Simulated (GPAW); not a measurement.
# SnS2 (Berndtite-2T): converging an optical spectrum

Which mesh, basis and number of bands does the spectrum of SnS2 (Berndtite-2T) need?

Main program and level: GPAW 26.7.0; DFT, PBE, plane-wave PAW (GPAW data sets), scalar-relativistic, RPA, optical limit.

The database entry behind the starting cell differs from later determinations by our own check (c about 0.5 % short), so it need not match the best structure at ambient conditions.

**1. The starting structure**

The structure is trigonal, space group P-3m1 (No. 164). The conventional cell has a = 3.639 Å, b = 3.639 Å, c = 5.868 Å, α = 90.00°, β = 90.00°, γ = 120.00°. Nearest to Sn lie 6 S at 2.56 Å. Nearest to S lie 3 Sn at 2.56 Å. Farther neighbours and most contacts between anions are not listed.

Coordinates:

```
Sn S
1.0
     3.63900    0.00000    0.00000
    -1.81950    3.15147    0.00000
     0.00000    0.00000    5.86800
Sn S
1 2
Cartesian
  0.0000 0.0000 0.0000
  1.8195 1.0505 4.4010
  0.0000 2.1010 1.4670
```

**2. Ground state**

First the ground state: is it a metal or has it a gap?

gs.py

```python
from ase import Atoms
from ase.dft.bandgap import bandgap
from gpaw import GPAW, PW, FermiDirac

atoms = Atoms(['Sn', 'S', 'S'],
              cell=[[3.639000000016, 0.000000000000, 0.000000000000],
                    [-1.819500000008, 3.151466444386, 0.000000000000],
                    [0.000000000000, 0.000000000000, 5.868000000000]],
              scaled_positions=[[0.000000000000, 0.000000000000, 0.000000000000],
                                [0.666666666667, 0.333333333333, 0.750000000000],
                                [0.333333333333, 0.666666666667, 0.250000000000]],
              pbc=[True, True, True])
atoms.calc = GPAW(mode=PW(500), xc='PBE', kpts={'size': (7, 7, 4), 'gamma': True},
                  occupations=FermiDirac(0.05), maxiter=150, txt='gs.txt')
print('energy (eV)', atoms.get_potential_energy())
print('Fermi level (eV)', atoms.calc.get_fermi_level())
print('valence electrons', atoms.calc.get_number_of_electrons())
print('gap (eV)', bandgap(atoms.calc, output=None)[0])
print('direct gap (eV)', bandgap(atoms.calc, direct=True, output=None)[0])
atoms.calc.write('gs.gpw')
```

Started as:

```bash
$ OMP_NUM_THREADS=1 python gs.py
```

Numbers of over 12 decimals in the logs are rounded to 6 here.

The log of the run:

```text
__  _  _
 | _ |_)|_||  |
 |__||  | ||/\| - 26.7.0

Versions:
  Python: 3.12.14
  ASE:    3.29.0
  Numpy:  2.5.5
  Scipy:  1.18.1
  Libxc:  7.0.0

Input parameters:
  mode=PW(ecut=500.0),
  kpts=MonkhorstPack(size=(7, 7, 4), gamma=True),
  maxiter=150,
  occupations=Occupations(name='fermi-dirac', width=0.05, fixmagmom=False),
  xc=XC(name='PBE')

Diagonalizing LCAO Hamiltonian
Converting LCAO to pw mode

            S

[...]
|         15 |        10.215 |     0.000 |
|         16 |        10.215 |     0.000 |

Gap: 1.469 eV
Transition (v -> c):
  (s=0, k=0, n=12, [0.00, 0.00, 0.00]) -> (s=0, k=18, n=13, [0.43, 0.00, -0.25])
Direct/indirect transitions are different
Direct gap: 1.939 eV
Transition at: (s=0, k=18, n=12, [0.43, 0.00, -0.25])

--- standard output ---
energy (eV) -13.325814
Fermi level (eV) 5.521702
valence electrons 26.0
gap (eV) 1.468635
direct gap (eV) 1.939460
[key lines of the parts left out:]
Converged in 9 steps
Free energy:     -13.325814
dipole moment: (-6.043604, -10.467828, -19.490995)  # |e|*Ang
```

The job ended after 9.8 s (1 thread of Arm Neoverse V2, shared host; peak memory 0.15 GiB).

There is a gap, 1.47 eV on this mesh (points off the mesh can give less), so no carriers' term is needed.

**3. Bands for the response**

At the fixed density, many empty bands are solved on the mesh of the response, since the spectrum sums over them.

nscf.py

```python
from ase.dft.bandgap import bandgap
from gpaw import GPAW, FermiDirac

calc = GPAW('gs.gpw').fixed_density(kpts={'size': (11, 11, 6), 'gamma': True}, nbands=72, convergence={'bands': 66},
                                    occupations=FermiDirac(0.001), txt='nscf.txt')
print('gap (eV)', bandgap(calc, output=None)[0])
print('direct gap (eV)', bandgap(calc, direct=True, output=None)[0])
print('top band over the Fermi level (eV)', min(calc.get_eigenvalues(kpt=k)[65] for k in range(len(calc.get_ibz_k_points()))) - calc.get_fermi_level())
calc.write('full.gpw', mode='all')
```

Started as:

```bash
$ OMP_NUM_THREADS=1 python nscf.py
```

The log of the run:

```text
Diagonalizing LCAO Hamiltonian
Converting LCAO to pw mode
convergence criteria:
- Maximum integral of absolute [eigenst]ate change: 4e-08 eV^2 / valence electron
maximum number of iterations: 150

SCF iterations
|iter     |      energy | eigst |  dens |
|iter:   1||             | +3.87 |       |
|iter:   2||             | +2.66 |       |
|iter:   3||             | +1.56 |       |
[...]
|iter:  21||             | -7.03 |       |
|iter:  22||             | -7.35 |       |
|iter:  23||             | -7.60c|       |
SCF steps: 23
  __  _  _
 | _ |_)|_||  |
 |__||  | ||/\| - 26.7.0

Versions:
  Python: 3.12.14
  ASE:    3.29.0
  Numpy:  2.5.5
  Scipy:  1.18.1
  Libxc:  7.0.0

Input parameters:
  mode=PW(ecut=500.0),
  convergence={'bands': 66},
  gpts=array([20, 20, 32]),
  kpts=MonkhorstPack(size=(11, 11, 6), gamma=True),
  maxiter=150,
  nbands=72,
  occupations=Occupations(name='fermi-dirac', width=0.001, fixmagmom=False),
  parallel={},
  xc=XC(name='PBE')

--- standard output ---
gap (eV) 1.403109
direct gap (eV) 1.960598
top band over the Fermi level (eV) 41.261796
```

Elapsed: 4.5 min, on 1 thread; peak memory 0.34 GiB.

**4. Dielectric function, RPA**

Transitions between filled and empty bands, summed over the zone, give the optical response, so mesh, band count and broadening shape it.

The induced potential is part of this response.

df.py

```python
from gpaw.response.df import DielectricFunction

df = DielectricFunction('full.gpw', frequencies={'type': 'nonlinear', 'domega0': 0.03, 'omega2': 8},
                        ecut=60,
                        eta=0.15,
                        nbands=66,
                        txt='df.txt')
for direction in ['x']:
    df.get_dielectric_function(xc='RPA', direction=direction, filename=f'df_{direction}.csv')
```

Started as:

```bash
$ OMP_NUM_THREADS=1 python df.py
```

The log of the run:

```text
Using integrator: PointIntegrator
NonLinearFrequencyDescriptor(from 0.000 to 65.973 eV, 499 points)
Nonperiodic BCs:  [False False False]
Using integrator: PointIntegrator
NonLinearFrequencyDescriptor(from 0.000 to 65.973 eV, 499 points)
Nonperiodic BCs:  [False False False]

Calculating chi0 body with:
    Ground state adapter containing:
    Number of spins: 1
    Number of kpoints: 726
    Number of irreducible kpoints: 84
    Number of completely occupied states: 13
    Number of partially occupied states: 13

    Linear response parametrization:
    q_c: [0.0, 0.0, 0.0]
[...]
Calculating chi0 optical extensions with:
    Ground state adapter containing:
    Number of spins: 1
    Number of kpoints: 726
    Number of irreducible kpoints: 84
    Number of completely occupied states: 13
    Number of partially occupied states: 13

    Linear response parametrization:
    Number of frequency points: 499
    Planewave cutoff: 60.0
    Number of bands: 66
    Number of planewaves: 67
    Broadening (eta): 0.15
Integrating chi0 head and wings.

Symmetries of q_c:
    Direct symmetries (Uq -> q): 12
    Indirect symmetries (TUq -> q): 0
In total 12 allowed symmetries.

84 groups of equivalent kpoints. 88.429752% reduction.

Integral kind: spectral function wings
```

The job ended after 23 s (1 thread; peak memory 0.34 GiB).

The Im ε, E ∥ x has structure finer than the step of the table below, so its rows give means over 0.5 eV, whole bins alone (the curve runs from 0 to 15.0 eV). Peaks (eV: height): 4.89: 12.9, 5.61: 12.9.

Values under the direct gap are tails of Lorentzian lines. Im ε, E ∥ x against photon energy; means over each step:

```
photon energy (eV)  Im ε, E ∥ x
               0.5       0.0548
               1.0        0.128
               1.5        0.282
               2.0         1.01
               2.5         2.59
               3.0         3.86
               3.5         5.01
               4.0         9.64
               4.5         10.3
               5.0         11.9
               5.5         12.0
               6.0         9.25
               6.5         7.76
               7.0         6.54
               7.5         5.02
               8.0         3.71
               8.5         3.24
               9.0         3.77
               9.5         3.23
              10.0         2.67
              10.5         2.13
              11.0         1.93
              11.5         1.65
              12.0         1.40
              12.5         1.17
              13.0         1.07
              13.5        0.982
              14.0         1.01
              14.5        0.888
```

**5. K-mesh of the sum at mesh points**

A plain sum over mesh points converges slowly, because sharp features of the joint density of states are sampled at few places.

Changes to df.py since step 4:

```diff
@@ -5,3 +5,3 @@
                         eta=0.15,
-                        nbands=66,
+                        nbands=46,
                         txt='df.txt')
```

Each run of this series follows a band step on its own mesh, and only the first axis is run.

```
k-mesh of the sum at mesh points  electronic dielectric constant ε∞ along x  against the last (%)  curve against the last (%)     time  memory (GiB)
                           4×4×3                                        9.9                +24.62                        34.0     17 s          0.31
                           6×6×3                                      8.337                 +4.95                        14.6     29 s          0.32
                           8×8×4                                      8.034                 +1.13                         8.8     55 s          0.32
                         11×11×6                                      7.944                 +0.00                         0.0  4.9 min          0.34
```

The curve's departure is the area between Im ε of a run and of the last, over the area under the last, as far as both reach. Times are for 1 thread of Arm Neoverse V2, shared host, the bands' step included.

The Im ε has structure finer than the step of the table below, so its rows give means over 0.5 eV, whole bins alone (the curve runs from 0 to 15.0 eV). Peaks (eV: height): 4×4×3 2.66: 8.10, 3.98: 24.1, 4.84: 17.3, 5.22: 16.9, 6.60: 8.81; 8×8×4 4.02: 13.4; 11×11×6 4.89: 12.9, 5.61: 12.9.

The runs together. Im ε against photon energy; means over each step:

| photon energy (eV) | 4×4×3 | 8×8×4 | 11×11×6 |
| --- | --- | --- | --- |
| 0.5 | 0.0861 | 0.0576 | 0.0548 |
| 1.0 | 0.207 | 0.136 | 0.128 |
| 1.5 | 0.511 | 0.319 | 0.282 |
| 2.0 | 1.92 | 1.11 | 1.01 |
| 2.5 | 4.95 | 2.94 | 2.59 |
| 3.0 | 6.10 | 3.72 | 3.86 |
| 3.5 | 7.24 | 4.86 | 5.01 |
| 4.0 | 17.9 | 11.1 | 9.64 |
| 4.5 | 15.1 | 10.7 | 10.3 |
| 5.0 | 15.4 | 10.8 | 11.9 |
| 5.5 | 13.2 | 10.8 | 12.0 |
| 6.0 | 5.29 | 9.63 | 9.25 |
| 6.5 | 7.45 | 8.31 | 7.76 |
| 7.0 | 5.03 | 6.99 | 6.54 |
| 7.5 | 3.93 | 4.98 | 5.02 |
| 8.0 | 3.92 | 3.27 | 3.71 |
| 8.5 | 3.80 | 3.43 | 3.24 |
| 9.0 | 3.80 | 3.78 | 3.77 |
| 9.5 | 3.23 | 3.11 | 3.23 |
| 10.0 | 2.21 | 2.67 | 2.67 |
| 10.5 | 2.55 | 2.18 | 2.13 |
| 11.0 | 2.25 | 1.89 | 1.93 |
| 11.5 | 1.80 | 1.56 | 1.65 |
| 12.0 | 1.10 | 1.45 | 1.40 |
| 12.5 | 1.02 | 1.30 | 1.17 |
| 13.0 | 0.996 | 1.02 | 1.07 |
| 13.5 | 0.912 | 0.973 | 0.982 |
| 14.0 | 1.19 | 0.875 | 1.01 |
| 14.5 | 1.17 | 0.969 | 0.888 |

The last two runs still differ by 1.1 %, so the k-mesh of the sum at mesh points isn't converged to 1 % within this series. The curve still moves by 9 % between the last two runs.

**6. Number of bands**

Each empty band adds transitions at higher energy and a little to the static response.

Changes to df.py since step 5:

```diff
@@ -5,3 +5,3 @@
                         eta=0.15,
-                        nbands=46,
+                        nbands=17,
                         txt='df.txt')
```

The other runs of the series differ from it in this setting alone.

```
number of bands  electronic dielectric constant ε∞ along x  against the last (%)     time  memory (GiB)
       17 bands                                      7.372                 -7.21  4.6 min           0.3
       21 bands                                      7.787                 -1.98  4.6 min          0.31
       29 bands                                      7.851                 -1.18  4.7 min          0.32
       45 bands                                      7.918                 -0.33  4.8 min          0.32
       66 bands                                      7.944                 +0.00  4.9 min          0.34
```

Times are for 1 thread of Arm Neoverse V2, shared host, the bands' step included.

The runs together. Table of Im ε by photon energy; read off at these points:

| photon energy (eV) | 17 bands | 29 bands | 66 bands |
| --- | --- | --- | --- |
| 0.0 | 0 | 0 | 0 |
| 0.2 | 0.0204 | 0.0206 | 0.0209 |
| 0.4 | 0.0418 | 0.0421 | 0.0426 |
| 0.6 | 0.0650 | 0.0655 | 0.0663 |
| 0.8 | 0.0914 | 0.0922 | 0.0932 |
| 1.0 | 0.123 | 0.124 | 0.126 |
| 1.2 | 0.164 | 0.165 | 0.167 |
| 1.4 | 0.221 | 0.223 | 0.225 |
| 1.6 | 0.315 | 0.318 | 0.321 |
| 1.8 | 0.523 | 0.527 | 0.530 |
| 2.0 | 1.02 | 1.03 | 1.03 |
| 2.2 | 1.46 | 1.47 | 1.48 |
| 2.4 | 2.23 | 2.24 | 2.25 |
| 2.6 | 2.93 | 2.95 | 2.97 |
| 2.8 | 3.41 | 3.43 | 3.46 |
| 3.0 | 3.91 | 3.94 | 3.99 |
| 3.2 | 3.92 | 3.94 | 4.00 |
| 3.4 | 4.05 | 4.08 | 4.15 |
| 3.6 | 5.46 | 5.53 | 5.62 |
| 3.8 | 7.54 | 7.63 | 7.76 |
| 4.0 | 9.92 | 10.0 | 10.2 |

From 45 bands on, the result stays within 1 % of the last run, at 98 % of its time.

**7. Local-field cutoff**

This series holds local fields. The dielectric matrix grows with this cutoff, and its cost grows faster.

df.py

```python
from gpaw.response.df import DielectricFunction

df = DielectricFunction('full.gpw', frequencies={'type': 'nonlinear', 'domega0': 0.03, 'omega2': 8},
                        ecut=10,
                        eta=0.15,
                        nbands=66,
                        txt='df.txt')
for direction in ['x']:
    df.get_dielectric_function(xc='RPA', direction=direction, filename=f'df_{direction}.csv')
```

The other runs of the series differ from it in this setting alone.

```csv
local-field cutoff,electronic dielectric constant ε∞ along x,against the last (%),main peak (eV),curve against the last (%),time,memory (GiB)
10 eV,8.95,+14.51,5.59,17.6,4.8 min,0.24
20 eV,8.066,+3.20,4.87,8.7,4.8 min,0.25
40 eV,8.033,+2.76,4.87,6.0,4.8 min,0.26
60 eV,7.944,+1.63,5.62,3.5,4.9 min,0.34
100 eV,7.837,+0.26,5.64,0.5,4.9 min,0.72
150 eV,7.816,+0.00,5.65,0.0,5.3 min,2.1
```

Times are for 1 thread of Arm Neoverse V2, shared host, the bands' step included.

The Im ε has structure finer than the step of the table below, so its rows give means over 0.5 eV, whole bins alone (the curve runs from 0 to 15.0 eV). Peaks (eV: height): 10 eV 4.84: 14.8, 5.61: 15.4; 60 eV 4.89: 12.9, 5.61: 12.9; 150 eV 4.89: 12.3, 5.66: 12.8.

The runs together. Table of Im ε by photon energy; means over each step:

```
photon energy (eV)   10 eV   60 eV  150 eV
               0.5  0.0632  0.0548  0.0532
               1.0   0.147   0.128   0.124
               1.5   0.316   0.282   0.275
               2.0    1.08    1.01   0.995
               2.5    2.84    2.59    2.54
               3.0    4.48    3.86    3.77
               3.5    6.17    5.01    4.74
               4.0    12.0    9.64    9.00
               4.5    12.5    10.3    9.74
               5.0    13.7    11.9    11.4
               5.5    14.3    12.0    11.7
               6.0    10.8    9.25    9.46
               6.5    8.76    7.76    7.88
               7.0    6.52    6.54    6.81
               7.5    4.93    5.02    5.37
               8.0    3.91    3.71    4.01
               8.5    4.39    3.24    3.38
               9.0    4.82    3.77    3.80
               9.5    3.74    3.23    3.21
              10.0    2.85    2.67    2.67
              10.5    2.28    2.13    2.13
              11.0    2.04    1.93    1.93
              11.5    1.68    1.65    1.66
              12.0    1.40    1.40    1.40
              12.5    1.18    1.17    1.18
              13.0    1.14    1.07    1.07
              13.5    1.05   0.982   0.983
              14.0   0.923    1.01    1.01
              14.5   0.692   0.888   0.888
```

From 100 eV on, the result stays within 1 % of the last run, at 94 % of its time. The whole curve is within 5 % from 60 eV on.

**8. What came out**

```yaml
k_mesh_of_the_sum_at_mesh_points: not converged (7.944, 4.9 min)
number_of_bands: 45 bands (7.918, 4.8 min)
local_field_cutoff: 100 eV (7.837, 4.9 min)
```

**Reading.** Settings that hold the static response within 1 %: local-field cutoff: 100 eV; number of bands: 45 bands. Not converged here: k-mesh of the sum at mesh points. The static response is most sensitive to the k-mesh of the sum at mesh points, where the cheapest run is off by 24.6 %. For the whole curve within 5 %: local-field cutoff: 60 eV. Converging each setting alone doesn't prove that they hold together. Convergence concerns the numerics only. Excitons and phonon-assisted transitions are missing; PBE gaps are as a rule too small, which pulls the onset down and ε∞ up. Spin-orbit coupling is left out although heavy atoms are present. The sum runs over mesh points, so small or evenly spaced maxima can still be ripples of the mesh. The mesh misses the corner K of the hexagonal zone, so gaps read from it can be too wide where band edges lie there.

[Machine, clock and banner lines and Python warnings are left out of the logs.]

[Logs are printed without paths, hosts, clocks, repeated set-up lines and the standing remarks that a program may print on its own settings, such as how far it seeks lower states.]

[Hosts, paths, dates, database ids (printed as entryN), source tags and the programs' standing remarks are cut or masked in the printed files.]
